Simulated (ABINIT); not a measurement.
Two runs on AgCl (Pm-3m).

The structure is cubic, space group Pm-3m (No. 221). Conventional cell: a = 3.434 Å, b = 3.434 Å, c = 3.434 Å, α = 90.00°, β = 90.00°, γ = 90.00°. Nearest to Ag lie 8 Cl at 2.97 Å. Nearest to Cl lie 8 Ag at 2.97 Å. Farther neighbours and most contacts between anions are not listed.

```cif
data_structure
_symmetry_space_group_name_H-M 'P 1'
_symmetry_Int_Tables_number 1
_cell_length_a 3.4340
_cell_length_b 3.4340
_cell_length_c 3.4340
_cell_angle_alpha 90.000
_cell_angle_beta 90.000
_cell_angle_gamma 90.000
_cell_volume 40.49
loop_
_atom_site_label
_atom_site_type_symbol
_atom_site_fract_x
_atom_site_fract_y
_atom_site_fract_z
_atom_site_occupancy
Ag1 Ag 0.00000 0.00000 0.00000 1
Cl2 Cl 0.50000 0.50000 0.50000 1
```

The cell and positions are those that the Materials Project relaxed with its own functionals (PBE, PBE+U or r2SCAN), kept fixed. This is not the form that AgCl usually takes at ambient conditions.

The first (ABINIT, G0W0 on LDA, norm-conserving files, 4×4×4 mesh, 43 bands, screening to 108.8 eV, Godby-Needs plasmon pole) moved the gap on the mesh from 0.27 eV to 1.74 eV.

**Question.** What gap does the second give (ABINIT, QSGW on LDA, norm-conserving files, 4×4×4 mesh, 43 bands, screening to 108.8 eV, Godby-Needs plasmon pole, carried to self-consistency)?

2.76 eV, that is +1.01 eV from the first. Updating levels and orbitals weakens the screening, and without vertex terms the gap overshoots.

The 4×4×4 mesh is coarse for this cell, which bears on the long-range parts of exchange and screening.

In the updated screening the q = 0 part is built from Kohn-Sham bands under a rigid shift, the other q from the quasiparticle levels.

Measured cost of this study's runs, whether or not they are used above (ABINIT, LDA, AgCl, 2 atoms, cutoff 39 Ha), all on 4 MPI ranks of Arm Neoverse V2, shared host:

| run | k-mesh | bands | screening cutoff | frequencies | runs | wall time |
| --- | --- | --- | --- | --- | --- | --- |
| SCF | 6×6×6 | – | – | – | 1 | 8.7 s |
| states at fixed density | 4×4×4 | 47 | – | – | 1 | 8.4 s |
| screening | 4×4×4 | 43 | 4 Ha | plasmon pole | 1 | 8.1 s |
| G0W0 self-energy | 4×4×4 | 43 | 4 Ha | plasmon pole | 1 | 3.2 s |
| QSGW self-energy, one cycle | 4×4×4 | 43 | 4 Ha | plasmon pole | 5 | 99 s to 1.7 min each |
| screening, one cycle | 4×4×4 | 43 | 4 Ha | plasmon pole | 8 | 3.1 to 7.1 s each |

Each time is that of one step. Some steps read the files of earlier runs, which need not all be listed here.

[Paths, hosts, dates, memory and timing lines, banners, echoed tables and standing remarks are left out of the program output.]

[Logs are printed without paths, hosts, clocks, repeated set-up lines and the standing remarks that a program may print on its own settings, such as how far it seeks lower states.]

[Runs of the session that timed out or met a known fault of the program may be left out.]

[Hosts, paths, dates, database ids (printed as entryN), source tags and the programs' standing remarks are cut or masked in the printed files.]

[G0W0 gaps are taken among the corrected bands and points alone; a level outside them can change the order at an edge.]

[Where the unnamed code stands beside ABINIT at settings called matched, ABINIT's density can come from a denser mesh and the files from another edition; pairs whose starting gaps differed by over 0.03 eV were left out, so agreement reads better than it is.]
